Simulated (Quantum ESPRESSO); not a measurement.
# Bands by layer and vacuum level of monolayer SiS2, strain +1 %, part 5 of 5

Wanted: the bands by layer, the work function or ionisation potential, and valence spectra of monolayer SiS2, strain +1 %.

Quantum ESPRESSO 7.5; DFT, PBEsol, plane waves, ultrasoft GBRV pseudopotentials, scalar-relativistic.

So far, gap on the k-mesh (eV): step 2 (relaxation) 3.37; step 3 (self-consistent run) 3.37.

## Step 6: Bands by layer (continued)

A(k,E), top over k along the path and E. Zero: valence-band maximum.

Ten even steps from '_' (0.06 eV⁻¹) to '@' (1.61 eV⁻¹), each cell a mean:
```
%%%%%%%%######******##******##############****++++++++++++****##**##%%%%%%
##########%%%%%%%%%%%%##****++++++++++++++++****************######%%######
****##################******************++++++++************++====++******
++====================++++******++++++++++++==--::::..::::--==++++++++++++
++++******++++==========------------------====++****##******++++++++++++++
::::::::------======================----========================------::::
____________......................::::::::....____________________________
__________________________________________________________________________
__________________________________________________________________________
__________________________________________________________________________
__________________________________________________________________________
..........................................::::::::::::::::::::::..........
******######%%%%%%%%%%%%%%%%%%%%%%%%%%%%%%%%######************************
%%##########################**++++++++++++++++********************######%%
@@@@@@@@%%%%##################%%%%############************##%%@@@@@@@@@@@@
======++++**##%%%%%%%%%%####******##########%%%%%%%%%%%%%%##**++++========
========------::::::::----================================================
--------::::::::::::::::----------==========------::::::::----------------
++++++======================----------------====++++++++++++========++++++
------==========++==============================================----------
--------::::::::::::............................................::::------
::::::::::------------::::::..................::::::::::::----------::::::
```
Columns: k along the path (Å⁻¹) from 0 to 1.84; rows upwards: E (eV) from -5.6 to 6.82.

A(k,E), middle over k along the path and E. Zero: valence-band maximum.

Ten even steps from '0' (0.03 eV⁻¹) to '9' (1.27 eV⁻¹), each cell a mean:
```
5555555555555556677766555555554444455
6667788888777666666677888888888888766
9999988999888777778877789999987666789
6554455555566666555555543222345666666
6677665444444333333333456788876666666
3333344444445554444445555444444444333
0000111111111112233322110000000000000
0000000000000000000000000000000000000
0000000000000000000000000000000000000
0000000000000000000000000000000000000
0000000000000000000000000000000000000
0000000000000000000000000000000000000
2222333333333333333332222222222222222
3333333333333322222222222233333333333
5554444433333344444443333333334455555
2223344444444443333344444444433322222
3333222222222233333333222222222222333
3322211111122233334444333323333333333
4444444444444444444444556666655544444
3344455555554444444444444444444444333
3333222222211111111111111111111122333
2222333333332211110011111111122333222
```
Columns: k along the path (Å⁻¹) from 0 to 1.84; rows upwards: E (eV) from -5.6 to 6.82.

Peaks of A(k,E) at the labelled points: for each region the eleven nearest the zero at most, each over 6 % of that point's highest, and the highest may be left out; weight and spread sum the levels within three half widths or 0.3 eV, so near peaks share levels. Peaks of the spectral function, the first 40 of 131 rows:

```csv
point,weight on,E (eV),A (1/eV),weight near the peak,rms spread of levels (eV)
X,total,-5.08,3.618,2,0
X,total,-4.38,3.944,2,0
X,total,-3.7,4.581,4,0.172
X,total,-3.4,4.564,4,0.172
X,total,-2.66,3.949,2,0
X,total,-1.34,7.258,6,0.183
X,total,-0.64,7.322,6,0.23
X,total,-0.2,4.5,6,0.23
X,total,4.06,4.509,4,0.162
X,total,4.32,4.736,4,0.162
X,total,4.94,4.687,4,0.218
X,top,-5.08,0.989,0.566,0
X,top,-4.38,0.767,0.365,0
X,top,-3.72,1.011,0.845,0.172
X,top,-3.42,0.945,0.845,0.172
X,top,-2.66,0.966,0.494,0
X,top,-1.36,1.893,1.607,0.184
X,top,-0.64,1.758,1.48,0.233
X,top,-0.18,1.171,1.48,0.233
X,top,4.04,1.094,0.942,0.162
X,top,4.32,1.072,0.942,0.162
X,top,4.94,1.024,0.908,0.218
X,middle,-5.08,0.816,0.47,0
X,middle,-4.38,0.675,0.342,0
X,middle,-3.7,0.668,0.588,0.172
X,middle,-3.4,0.689,0.588,0.172
X,middle,-2.66,0.6,0.311,0
X,middle,-1.68,0.701,0.692,0.185
X,middle,-1.38,0.769,0.692,0.185
X,middle,-0.66,0.641,0.486,0.224
X,middle,-0.2,0.357,0.486,0.224
X,middle,4.04,1.087,0.876,0.158
X,middle,4.96,0.959,0.927,0.216
Γ,total,-5.2,2.571,2,0.132
Γ,total,-4.2,5.135,4,0.201
Γ,total,-3.6,4.13,5,0.305
Γ,total,-1.98,6.308,7,0.297
Γ,total,-1.48,5.938,6,0.252
Γ,total,-0.7,6.394,7,0.221
Γ,total,-0.3,7.194,7,0.221
```

States with weight above 0.08 nearest the zero at X of the zone, within the window kept, -5.9 to 6.8 eV (levels that the program groups as degenerate share a row):

```csv
E (eV),"weight, total","weight, top","weight, middle"
-3.73,2.00,0.45,0.28
-3.39,2.00,0.39,0.31
-2.65,2.00,0.49,0.31
-1.71,2.00,0.57,0.30
-1.40,2.00,0.55,0.23
-1.27,2.00,0.48,0.16
-0.68,2.00,0.46,0.18
-0.61,2.00,0.49,0.16
-0.16,2.00,0.54,0.14
4.01,2.00,0.50,0.54
```

States with weight above 0.08 nearest the zero at Γ of the zone, within the window kept, -5.9 to 6.8 eV (levels that the program groups as degenerate share a row):

```csv
E (eV),"weight, total","weight, top","weight, middle"
-1.54,1.00,0.23,0.12
-1.46,1.00,0.28,0.12
-1.45,1.00,0.30,0.13
-0.74,1.00,0.25,0.08
-0.72,1.00,0.26,0.06
-0.69,1.00,0.24,0.12
-0.31,1.00,0.26,0.10
-0.30,1.00,0.23,0.07
-0.29,1.00,0.26,0.08
-0.19,1.00,0.23,0.08
```

States with weight above 0.08 nearest the zero at Y of the zone, within the window kept, -5.9 to 6.8 eV (levels that the program groups as degenerate share a row):

```csv
E (eV),"weight, total","weight, top","weight, middle"
-3.62,2.00,0.35,0.39
-3.06,2.00,0.44,0.32
-2.34,2.00,0.46,0.32
-2.02,2.00,0.49,0.15
-1.54,2.00,0.59,0.22
-1.50,2.00,0.47,0.22
-0.62,2.00,0.54,0.20
-0.22,2.00,0.50,0.16
-0.20,2.00,0.50,0.11
3.37,2.00,0.35,0.41
```

States with weight above 0.08 nearest the zero at S of the zone, within the window kept, -5.9 to 6.8 eV (levels that the program groups as degenerate share a row):

```csv
E (eV),"weight, total","weight, top","weight, middle"
-3.58,2.00,0.37,0.38
-3.45,2.00,0.41,0.41
-2.27,2.00,0.44,0.23
-2.07,2.00,0.50,0.20
-1.75,2.00,0.57,0.20
-1.16,2.00,0.55,0.25
-0.76,2.00,0.52,0.15
-0.31,2.00,0.48,0.16
0.00,2.00,0.51,0.14
3.99,2.00,0.43,0.31
```

## Step 7: Outcome

* ionisation potential: 6.60 eV
* electron affinity (Kohn–Sham): 3.28 eV

What this shows: The valence top of monolayer SiS2, strain +1 % lies 6.60 eV below the vacuum and the lowest empty level 3.28 eV. The gap on the path is indirect, from a point between S and X to a point between Γ and Y. At 21.2 eV the valence spectrum has its highest listed peaks within 10.1 eV at 0.3 eV (S 3p), 0.6 eV (S 3p), 1.5 eV (S 3p), 2.3 eV (S 3p) and 3.7 eV (S 3p). At 1486.7 eV the valence spectrum has its highest listed peaks within 13 eV at 0.3 eV (S 3p), 0.6 eV (S 3p), 1.5 eV (S 3p), 5.4 eV (S 3s) and 11.7 eV (S 3s). The shell named is the one with most of the intensity, cross sections included, not always the one with most states there. In the main run, from 1486.7 eV towards hard X-rays the S 3s share grows by 23 points, as its cross section falls more slowly with photon energy than those of the shells it gains on. The structure comes from a computed Materials Project entry, not from a measurement. The strain counts from the parent's lattice, not from this functional's own. Where the k-mesh misses a band edge that the path finds, ionisation potential and affinity are moved to the path's edges (step: bands potential). The affinity uses the Kohn–Sham gap, which is too small, so the true affinity is lower and the true ionisation potential usually higher.

Measured cost of this study's runs, whether or not they are used above (SiS2, 12 atoms, cutoff 544.2 eV), on shared hosts:

| program | run | level | k-mesh | hardware | wall time |
| --- | --- | --- | --- | --- | --- |
| Quantum ESPRESSO's pw.x | relaxation of atoms | PBEsol+D3(BJ) | 4×4×1 | 4 MPI ranks of Intel Xeon at 2.70GHz | 15 min |
| Quantum ESPRESSO's pw.x | SCF | PBEsol | 4×6×1 | 4 MPI ranks of Intel Xeon at 2.70GHz | 3.4 min |
| Quantum ESPRESSO's pp.x and average.x | post-processing | PBEsol | 4×6×1 | 1 thread of Intel Xeon at 2.70GHz | 6.6 s |
| Quantum ESPRESSO's projwfc.x | projections | PBEsol | 4×6×1 | 4 MPI ranks of Intel Xeon at 2.70GHz | 3.8 s |
| Quantum ESPRESSO's pw.x | bands at fixed density | PBEsol | – | 4 MPI ranks of Intel Xeon at 2.70GHz | 6.8 min |

Each time is that of one step. Some steps read the files of earlier runs, which need not all be listed here.

[Logs are printed without paths, hosts, clocks, repeated set-up lines and the standing remarks that a program may print on its own settings, such as how far it seeks lower states.]

[Hosts, paths, dates, database ids (printed as entryN), source tags and the programs' standing remarks are cut or masked in the printed files.]

[Maps of the electrostatic potential energy from the unnamed code leave out the sawtooth potential of an applied field or a dipole correction, so their vacuum need not be flat; work functions include it.]
